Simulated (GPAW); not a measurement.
## CuI (P4/nmm): the I K absorption edge

Aim: the near-edge shape at the I K edge of CuI (P4/nmm), and what the core hole does to it.

Method: X-ray absorption from dipole matrix elements to empty bands, plane-wave PAW LDA, in GPAW 26.7.0.

**1. The structure**

It takes space group P4/nmm (No. 129, tetragonal). Conventional cell: a = 4.090 Å, b = 4.090 Å, c = 6.551 Å, α = 90.00°, β = 90.00°, γ = 90.00°. Nearest to I lie 4 Cu at 2.65 Å. Nearest to Cu lie 4 I at 2.65 Å and 4 Cu at 2.89 Å. Farther neighbours and most contacts between anions are not listed.

Coordinates:

```xyz
4
Lattice="4.0902 0.0000 0.0000 0.0000 4.0902 0.0000 0.0000 0.0000 6.5515" Properties=species:S:1:pos:R:3 pbc="T T T"
I     0.0000    2.0451    4.8680
I     2.0451    0.0000    1.6835
Cu    0.0000    0.0000    0.0000
Cu    2.0451    2.0451    0.0000
```

**2. The field without a hole**

The ground state comes first: it tells whether the system has a gap, which decides how the excited electron is treated.

The input, scf.py:

```python
import numpy as np
from ase import Atoms
from ase.parallel import parprint, paropen
from gpaw import GPAW, PW, FermiDirac, Mixer, MixerDif, setup_paths
from gpaw.test import gen
setup_paths.insert(0, '.')
gen('I', name='nch1s', xcname='LDA', corehole=(1, 0, 0), write_xml=True)
from gpaw.mpi import world
world.barrier()

atoms = Atoms('I2Cu2',
    cell=[[4.09019619, 0, 0],
     [0, 4.09019619, 0],
     [0, 0, 6.55145804]],
    scaled_positions=[[0, 0.5, 0.74303436],
     [0.5, 0, 0.25696564],
     [0, 0, 0],
     [0.5, 0.5, 0]],
    pbc=True)
atoms.calc = calc = GPAW(legacy_gpaw=True, mode=PW(430, force_complex_dtype=True), xc='LDA', setups={0: 'nch1s'},
    kpts={'size': (6, 6, 4), 'gamma': True}, occupations=FermiDirac(0.05),
    charge=0, mixer=Mixer(0.1, 5, 50), maxiter=150,
    convergence={'density': 0.0001, 'eigenstates': 1e-6}, txt='scf.txt')
energy = atoms.get_potential_energy() + calc.get_reference_energy()
ef = calc.get_fermi_level()
out = dict(energy=energy, fermi=ef, forces=atoms.get_forces().tolist())
parprint(f'all-electron energy {energy:.4f} eV, Fermi level {ef:.4f} eV')
ev = np.array([[calc.get_eigenvalues(k, s) for k in range(len(calc.get_ibz_k_points()))] for s in range(calc.get_number_of_spins())])
out['homo'], out['lumo'], out['counts'] = ev[ev < ef].max(), ev[ev > ef].min(), sorted(set((ev < ef).sum((0, 2)).tolist()))
out['filled'] = (ev[:, 0] < ef).sum(1).tolist()
import json
with paropen('out.json', 'w') as f:
    json.dump(out, f)
```

On the command line:

```
$ OMP_NUM_THREADS=1 mpirun -n 4 gpaw python scf.py
```

Numbers of over 12 decimals in the logs are rounded to 6 here.

Output:

```text
Input parameters:
  convergence: {density: 0.0001,
                eigenstates: 1e-06}
  kpts: {gamma: True,
         size: (6, 6, 4)}
  maxiter: 150
  mixer: {backend: pulay,
          beta: 0.1,
          method: separate,
          nmaxold: 5,
          weight: 50}
  mode: {ecut: 430.0,
         force_complex_dtype: True,
         name: pw}
  occupations: {fixmagmom: False,
                name: fermi-dirac,
                width: 0.05}
  setups: {0: nch1s}

Initialize ...

[... PAW data sets ...]

Reference energy: -476669.164548  # eV

Spin-paired calculation

[... convergence settings ...]
Symmetries present (total): 4
  [... symmetry matrices ...]

144 k-points: 6 x 6 x 4 Monkhorst-Pack grid + [1/12,1/12,1/8]
48 k-points in the irreducible part of the Brillouin zone
       k-points in crystal coordinates                weights
   0:     0.00000000    0.00000000    0.00000000          1/144
   1:     0.00000000    0.00000000    0.25000000          2/144
   2:     0.00000000    0.00000000    0.50000000          1/144
   3:     0.00000000    0.16666667    0.00000000          2/144
   4:     0.00000000    0.16666667    0.25000000          4/144
   5:     0.00000000    0.16666667    0.50000000          2/144
   6:     0.00000000    0.33333333    0.00000000          2/144
   7:     0.00000000    0.33333333    0.25000000          4/144
   8:     0.00000000    0.33333333    0.50000000          2/144
   9:     0.00000000    0.50000000    0.00000000          1/144
          ...
  47:     0.50000000    0.50000000    0.50000000          1/144

Wave functions: Plane wave expansion
  Cutoff energy: 430.000 eV
  Number of coefficients (min, max): 2183, 2236
  Pulay-stress correction: 0.000000 eV/Ang^3 (de/decut=0.000000)
  Using FFTW library
  Wavefunction extrapolation:
    Improved wavefunction reuse through dual PAW basis

Occupation numbers: Fermi-Dirac:
  width: 0.0500  # eV

Eigensolver
   Davidson(niter=2)

Densities:
  Coarse grid: 20*20*32 grid
  Fine grid: 40*40*64 grid
  Total Charge: 0.000000

Density mixing:
  Method: separate
  Backend: pulay
  Linear mixing parameter: 0.1
  old densities: 5
  Width of damping distribution: 1.1
  Damping of long wavelength oscillations: 50

[... Hamiltonian set-up ...]
Number of atoms: 4
Number of atomic orbitals: 26
Number of bands in calculation: 26
Number of valence electrons: 36
Bands to converge: occupied

... initialized

Initializing position-dependent things.

Density initialized from atomic densities
Creating initial wave functions:
  26 bands from LCAO basis set

Positions:
   0 I      0.000000    2.045098    4.867958    ( 0.0000,  0.0000,  0.0000)
   1 I      2.045098    0.000000    1.683500    ( 0.0000,  0.0000,  0.0000)
   2 Cu     0.000000    0.000000    0.000000    ( 0.0000,  0.0000,  0.0000)
   3 Cu     2.045098    2.045098    0.000000    ( 0.0000,  0.0000,  0.0000)

Unit cell:
           periodic     x           y           z      points  spacing
  1. axis:    yes    4.090196    0.000000    0.000000    20     0.2045
  2. axis:    yes    0.000000    4.090196    0.000000    20     0.2045
  3. axis:    yes    0.000000    0.000000    6.551458    32     0.2047

  Lengths:   4.090196   4.090196   6.551458
  Angles:   90.000000  90.000000  90.000000

Effective grid spacing dv^(1/3) = 0.2046

iter:   1   -14.066837
iter:   2   -13.744911   -1.73  -1.45
iter:   3   -13.570426   -1.12  -1.51
iter:   4   -13.536320   -1.99  -1.71
iter:   5   -13.507180   -2.12  -1.73
iter:   6   -13.545761   -2.17  -2.18
iter:   7   -13.493860   -2.32  -2.24
iter:   8   -13.493454   -3.18  -2.99
iter:   9   -13.493388c  -4.50  -3.25
iter:  10   -13.493459c  -4.30  -3.35
iter:  11   -13.493333c  -4.92  -3.54
iter:  12   -13.493333c  -5.86  -4.13c
iter:  13   -13.493333c  -6.38c -4.28c

Converged after 13 iterations.

Dipole moment: (-0.000000, -0.000000, 0.000000) |e|*Ang

Energy contributions relative to reference atoms: (reference = -476669.164548)

Kinetic:         -2.521736
Potential:       +0.621747
External:        +0.000000
XC:             -11.751363
Entropy (-ST):   -0.000000
Local:           +0.158019
SIC:             +0.000000
--------------------------
Free energy:    -13.493333
Extrapolated:   -13.493333

Showing only first 2 kpts
 Kpt  Band  Eigenvalues  Occupancy
  0    16      4.10479    2.00000
  0    17      4.10479    2.00000
  0    18      5.51033    0.00000
  0    19      7.08907    0.00000

  1    16      3.96363    2.00000
  1    17      3.96363    2.00000
  1    18      6.27525    0.00000
  1    19      7.17195    0.00000

Fermi level: 4.84491

Gap: 1.406 eV
Transition (v -> c):
  (s=0, k=0, n=17, [0.00, 0.00, 0.00]) -> (s=0, k=0, n=18, [0.00, 0.00, 0.00])
No difference between direct/indirect transitions

Forces in eV/Ang:
  0 I     0.00000    0.00000    0.35285
  1 I     0.00000    0.00000   -0.35285
  2 Cu    0.00000    0.00000    0.00000
  3 Cu    0.00000    0.00000    0.00000
Scalar-relativistic atomic LDA calculation for I (Iodine, Z=53)
Core hole in 1s state (1s occupation: 2.0)
750 radial gridpoints.
|------------------------------------------------|
|------------------------------------------------|
[... the atom generator's iteration count ...]

Energy contributions:
-------------------------
Kinetic:    +7449.955612
XC:          -175.139014
Potential: -14381.528657
-------------------------
Total:      -7106.712060

state      eigenvalue         ekin         rmax
-----------------------------------------------
1s^2.0 : -1209.139615  1543.035640        0.018
2s^2.0 :  -186.928855   323.216333        0.099
2p^6.0 :  -168.047964   304.619507        0.079
3s^2.0 :   -37.712101    93.981618        0.286
3p^6.0 :   -31.567703    87.105136        0.280
3d^10.0:   -22.279455    79.604171        0.232
4s^2.0 :    -6.613382    26.829787        0.681
4p^6.0 :    -4.680349    23.091242        0.715
4d^10.0:    -1.849952    16.785462        0.778
5s^2.0 :    -0.647743     4.526909        1.696
5p^5.0 :    -0.266097     2.796681        2.019
-----------------------------------------------
(units: Bohr and Hartree)

Generating PAW setup
Kinetic energy of the core from tauc = 7665.929858056243
Cutoffs:
rc(s)=2.200
rc(p)=2.200
rc(d)=2.200
rc(vbar)=1.980
rc(comp)=2.200
rc(nct)=2.200

Kinetic energy of the core states: 7426.918390
Charge: 0.0
Core electrons: 46.0
Valence electrons: 7.0
Pseudo-core charge: 1.967241
Shape function alpha=2.066
Pseudo-electron charge 9.858615
state    eigenvalue         norm
--------------------------------
5s(2) :    -0.647743     1.314114
*s    :     0.352257
5p(5) :    -0.266097     1.052629
*p    :     0.733903
*d    :     0.000000
--------------------------------

Diagonalizing with gridspacing h=0.050

state   all-electron     PAW
-------------------------------
5s:      -0.647743    -0.648146
5p:      -0.266097    -0.266411
*d:                    0.036048
*f:                    0.073074
-------------------------------
all-electron energy -476682.6579 eV, Fermi level 4.8449 eV
```

It took 13 s on 4 MPI ranks of AMD EPYC 7R43, shared host; peak memory 0.19 GiB; 51 s of CPU time.

The mesh shows a gap of 1.41 eV, so the hole is first treated in a charged cell, without the excited electron.

**3. Spectrum without a core hole, I atom 1**

This cheap baseline ignores the attraction of the hole: it shows the absorber's empty states as they are in the ground state. The data set with a hole of occupation 0 only carries the core orbital.

The absorber has 4 Cu at 2.65 Å (4-fold, site symmetry 4mm).

The input, xas.py:

```python
import numpy as np
from ase import Atoms
from ase.parallel import parprint, paropen
from gpaw import GPAW, PW, FermiDirac, Mixer, MixerDif, setup_paths
from gpaw.test import gen
setup_paths.insert(0, '.')
gen('I', name='nch1s', xcname='LDA', corehole=(1, 0, 0), write_xml=True)
from gpaw.mpi import world
world.barrier()

atoms = Atoms('I2Cu2',
    cell=[[4.09019619, 0, 0],
     [0, 4.09019619, 0],
     [0, 0, 6.55145804]],
    scaled_positions=[[0, 0.5, 0.74303436],
     [0.5, 0, 0.25696564],
     [0, 0, 0],
     [0.5, 0.5, 0]],
    pbc=True)
atoms.calc = calc = GPAW(legacy_gpaw=True, mode=PW(430, force_complex_dtype=True), xc='LDA', setups={0: 'nch1s'},
    kpts={'size': (6, 6, 4), 'gamma': True}, occupations=FermiDirac(0.02),
    charge=0, mixer=Mixer(0.1, 5, 50), maxiter=150,
    convergence={'density': 0.0001, 'eigenstates': 1e-6}, txt='scf.txt')
energy = atoms.get_potential_energy() + calc.get_reference_energy()
ef = calc.get_fermi_level()
out = dict(energy=energy, fermi=ef, forces=atoms.get_forces().tolist())
parprint(f'all-electron energy {energy:.4f} eV, Fermi level {ef:.4f} eV')
ev = np.array([[calc.get_eigenvalues(k, s) for k in range(len(calc.get_ibz_k_points()))] for s in range(calc.get_number_of_spins())])
out['homo'], out['lumo'], out['counts'] = ev[ev < ef].max(), ev[ev > ef].min(), sorted(set((ev < ef).sum((0, 2)).tolist()))
out['filled'] = (ev[:, 0] < ef).sum(1).tolist()

from ase.units import Ha
from gpaw.xas import dipole_matrix_elements
nb = int(calc.get_number_of_electrons() / 2) + 68
top, nb = nb, nb + 8 + nb // 12
nscf = calc.fixed_density(kpts={'size': (5, 5, 3), 'gamma': True}, nbands=nb,
    convergence={'bands': top, 'eigenstates': 5e-3}, maxiter=60, txt='nscf.txt')
cell = atoms.cell.array
ops = [cell.T @ U.T @ np.linalg.inv(cell.T) for U in nscf.wfs.kd.symmetry.op_scc]
filled = [18]  # bands filled in the ground state, by spin
E = np.arange(-25, 34, 0.1)
fwhm = np.interp(E, [4, 25], [10.6, 10.6])
Y, X, zero, highest = 0, 0, 1e9, 1e9
for spin in range(nscf.get_number_of_spins()):
    wfs = nscf.wfs
    mine = wfs.bd.get_slice()  # this rank's bands
    A = dipole_matrix_elements(wfs.setups[0])
    eps = np.zeros((wfs.kd.nibzkpts, nb))
    d = np.zeros((3, A.shape[1], wfs.kd.nibzkpts, nb), complex)
    for kpt in wfs.kpt_u:
        if kpt.s == spin and 0 in kpt.P_ani:
            eps[kpt.k, mine] = kpt.eps_n * Ha
            d[:, :, kpt.k, mine] = (kpt.weight * wfs.nspins / 2) ** 0.5 * np.inner(A, kpt.P_ani[0])
    world.sum(eps)
    world.sum(d)
    T = np.einsum('amkn,bmkn->abkn', d, d.conj()).real
    T = sum(np.einsum('ai,ijkn,bj->abkn', R, T, R) for R in ops) / len(ops)
    empty = np.ones_like(eps, bool) & (np.arange(nb) >= filled[spin])
    zero, highest = min(zero, eps[empty].min()), min(highest, eps[:, top - 1].min())
    lines = [(eps, T, empty)] if spin == 0 else lines + [(eps, T, empty)]
for eps, T, empty in lines:
    f = np.einsum('aakn->akn', T).reshape(3, -1)
    x = eps.ravel() - zero
    w = np.interp(x, E, fwhm) / 2.35482
    g = np.exp(-0.5 * ((E[:, None] - x) / w) ** 2) / (w * (2 * np.pi) ** 0.5)
    Y = Y + (f * empty.ravel()) @ g.T
    X = X + (f * ~empty.ravel()) @ g.T
out.update(E=E.round(2).tolist(), xas=Y.tolist(), xes=X.tolist(), zero=zero, valid=highest - zero, nk=len(eps), nb=nb)
for i in range(0, len(E), 10):
    parprint(f'{E[i]:7.2f}', *(f'{v:10.3e}' for v in Y[:, i]))
import json
with paropen('out.json', 'w') as f:
    json.dump(out, f)
```

On the command line:

```
$ OMP_NUM_THREADS=1 mpirun -n 4 gpaw python xas.py
```

Output:

```text
Input parameters:
  convergence: {density: 0.0001,
                eigenstates: 1e-06}
  kpts: {gamma: True,
         size: (6, 6, 4)}
  maxiter: 150
  mixer: {backend: pulay,
          beta: 0.1,
          method: separate,
          nmaxold: 5,
          weight: 50}
  mode: {ecut: 430.0,
         force_complex_dtype: True,
         name: pw}
  occupations: {fixmagmom: False,
                name: fermi-dirac,
[...]
*p    :     0.733903
*d    :     0.000000
--------------------------------

Diagonalizing with gridspacing h=0.050

state   all-electron     PAW
-------------------------------
5s:      -0.647743    -0.648146
5p:      -0.266097    -0.266411
*d:                    0.036048
*f:                    0.073074
-------------------------------
all-electron energy -476682.6579 eV, Fermi level 5.1066 eV
[...]
32.00  1.181e-08  1.179e-08  1.159e-08
  33.00  1.170e-08  1.168e-08  1.155e-08
[key lines of the parts left out:]
Converged after 13 iterations.
Dipole moment: (-0.000000, -0.000000, 0.000000) |e|*Ang
Free energy:    -13.493333
Fermi level: 5.10663
```

The job ended after 21 s (4 MPI ranks; peak memory 0.25 GiB).

The I K spectrum, I atom 1, no core hole (energy from the lowest empty level; intensity scaled to a mean of 1 over the first 20 eV; polarised curves are means over the symmetry-equivalent atoms):

| E (eV) | isotropic | ε ⊥ c | ε ∥ c |
| --- | --- | --- | --- |
| -2.0 | 0.39 | 0.36 | 0.46 |
| -1.0 | 0.50 | 0.46 | 0.57 |
| 0.0 | 0.61 | 0.57 | 0.69 |
| 1.0 | 0.72 | 0.68 | 0.80 |
| 2.0 | 0.83 | 0.79 | 0.90 |
| 3.0 | 0.92 | 0.88 | 0.99 |
| 4.0 | 0.99 | 0.97 | 1.05 |
| 5.0 | 1.05 | 1.03 | 1.10 |
| 6.0 | 1.09 | 1.07 | 1.12 |
| 7.0 | 1.10 | 1.09 | 1.13 |
| 8.0 | 1.10 | 1.10 | 1.12 |
| 9.0 | 1.10 | 1.09 | 1.11 |
| 10.0 | 1.08 | 1.08 | 1.09 |
| 11.0 | 1.06 | 1.06 | 1.07 |
| 12.0 | 1.04 | 1.04 | 1.06 |
| 13.0 | 1.03 | 1.02 | 1.04 |
| 14.0 | 1.02 | 1.01 | 1.03 |
| 15.0 | 1.01 | 1.00 | 1.02 |
| 16.0 | 1.00 | 1.00 | 1.01 |
| 17.0 | 1.00 | 0.99 | 1.01 |
| 18.0 | 1.00 | 1.00 | 1.01 |
| 19.0 | 1.00 | 1.00 | 1.01 |
| 20.0 | 1.00 | 1.00 | 1.01 |
| 21.0 | 1.00 | 1.00 | 1.01 |
| 22.0 | 1.01 | 1.01 | 1.00 |
| 23.0 | 1.01 | 1.01 | 1.00 |
| 24.0 | 1.00 | 1.01 | 0.99 |
| 25.0 | 1.00 | 1.01 | 0.99 |
| 26.0 | 1.00 | 1.01 | 0.98 |
| 27.0 | 1.00 | 1.01 | 0.98 |
| 28.0 | 0.99 | 1.00 | 0.98 |
| 29.0 | 0.99 | 1.00 | 0.98 |
| 30.0 | 0.99 | 1.00 | 0.98 |
| 31.0 | 0.99 | 1.00 | 0.98 |
| 32.0 | 0.99 | 1.00 | 0.98 |

Main maxima below 26 eV (height): 7.6 eV (1.11). A K edge sees empty p states on the absorber.

The same matrix elements for filled bands give the I K emission of I atom 1 (ground-state approximation; energy from the lowest empty level, largest value 1):

| E (eV) | emission |
| --- | --- |
| -24.00 | 0.00 |
| -23.25 | 0.00 |
| -22.50 | 0.00 |
| -21.75 | 0.00 |
| -21.00 | 0.00 |
| -20.25 | 0.01 |
| -19.50 | 0.01 |
| -18.75 | 0.01 |
| -18.00 | 0.02 |
| -17.25 | 0.03 |
| -16.50 | 0.05 |
| -15.75 | 0.07 |
| -15.00 | 0.10 |
| -14.25 | 0.13 |
| -13.50 | 0.18 |
| -12.75 | 0.24 |
| -12.00 | 0.31 |
| -11.25 | 0.39 |
| -10.50 | 0.48 |
| -9.75 | 0.57 |
| -9.00 | 0.67 |
| -8.25 | 0.76 |
| -7.50 | 0.84 |
| -6.75 | 0.91 |
| -6.00 | 0.96 |
| -5.25 | 0.99 |
| -4.50 | 1.00 |
| -3.75 | 0.98 |
| -3.00 | 0.94 |
| -2.25 | 0.88 |
| -1.50 | 0.80 |
| -0.75 | 0.71 |
| 0.00 | 0.62 |
| 0.75 | 0.53 |
| 1.50 | 0.44 |
| 2.25 | 0.35 |
| 3.00 | 0.28 |

Emission maxima: -4.8 eV (1.00).

**4. Supercell without a hole, the energy reference**

The photon energy needs a difference of total energies, so the cell and mesh of the coming hole run are first run without a hole.

Changes to scf.py since step 2:

```diff
@@ -10,13 +10,17 @@
 
-atoms = Atoms('I2Cu2',
-    cell=[[4.09019619, 0, 0],
-     [0, 4.09019619, 0],
-     [0, 0, 6.55145804]],
-    scaled_positions=[[0, 0.5, 0.74303436],
-     [0.5, 0, 0.25696564],
+atoms = Atoms('I4Cu4',
+    cell=[[-4.09019619, 4.09019619, 0],
+     [-4.09019619, -4.09019619, 0],
+     [4.09019619, 0, 6.55145804]],
+    scaled_positions=[[0.62151718, 0.12151718, 0.74303436],
+     [0.12151718, 0.62151718, 0.74303436],
+     [0.87848282, 0.87848282, 0.25696564],
+     [0.37848282, 0.37848282, 0.25696564],
      [0, 0, 0],
-     [0.5, 0.5, 0]],
+     [0.5, 0.5, 0],
+     [0, 0.5, 0],
+     [0.5, 0, 0]],
     pbc=True)
 atoms.calc = calc = GPAW(legacy_gpaw=True, mode=PW(430, force_complex_dtype=True), xc='LDA', setups={0: 'nch1s'},
-    kpts={'size': (6, 6, 4), 'gamma': True}, occupations=FermiDirac(0.05),
+    kpts={'size': (4, 4, 4), 'gamma': True}, occupations=FermiDirac(0.02),
     charge=0, mixer=Mixer(0.1, 5, 50), maxiter=150,
```

On the command line:

```
$ OMP_NUM_THREADS=1 mpirun -n 4 gpaw python scf.py
```

Output:

```text
Input parameters:
  convergence: {density: 0.0001,
                eigenstates: 1e-06}
  kpts: {gamma: True,
         size: (4, 4, 4)}
  maxiter: 150
  mixer: {backend: pulay,
          beta: 0.1,
          method: separate,
          nmaxold: 5,
          weight: 50}
  mode: {ecut: 430.0,
         force_complex_dtype: True,
         name: pw}
  occupations: {fixmagmom: False,
                name: fermi-dirac,
[...]
<dir> UserWarning: Initial realspace grid (28,28,40) inconsistent with symmetries.
  warnings.warn(
<dir> UserWarning: Using symmetrized grid: (40,40,40).

  warnings.warn('Using symmetrized grid: ({},{},{}).\n'.format(*N_c))
<dir> UserWarning: Initial realspace grid (28,28,40) inconsistent with symmetries.
  warnings.warn(
<dir> UserWarning: Using symmetrized grid: (40,40,40).

  warnings.warn('Using symmetrized grid: ({},{},{}).\n'.format(*N_c))
all-electron energy -953365.3193 eV, Fermi level 5.0864 eV
[key lines of the parts left out:]
Converged after 15 iterations.
Dipole moment: (0.000000, -0.000000, 0.000000) |e|*Ang
Free energy:    -26.990154
Fermi level: 5.08642
```

It took 43 s on 4 MPI ranks; peak memory 0.28 GiB.

Reference energy: -953365.319 eV with the cores included.

[end of part 1 of 3]

[Banner, clock and machine lines of the logs are left out without a mark of their own.]

[Logs are printed without paths, hosts, clocks, repeated set-up lines and the standing remarks that a program may print on its own settings, such as how far it seeks lower states.]

[Hosts, paths, dates, database ids (printed as entryN), source tags and the programs' standing remarks are cut or masked in the printed files.]

[Lists of maxima count a maximum above −3 eV only where it reaches 4 % of the highest in the window and stands out from its surroundings by 2 % of it (1.5 % where it reaches 55 %); shoulders and weaker maxima are passed over, and of the rest the first, up to two pre-edge ones and the few strongest are named.]
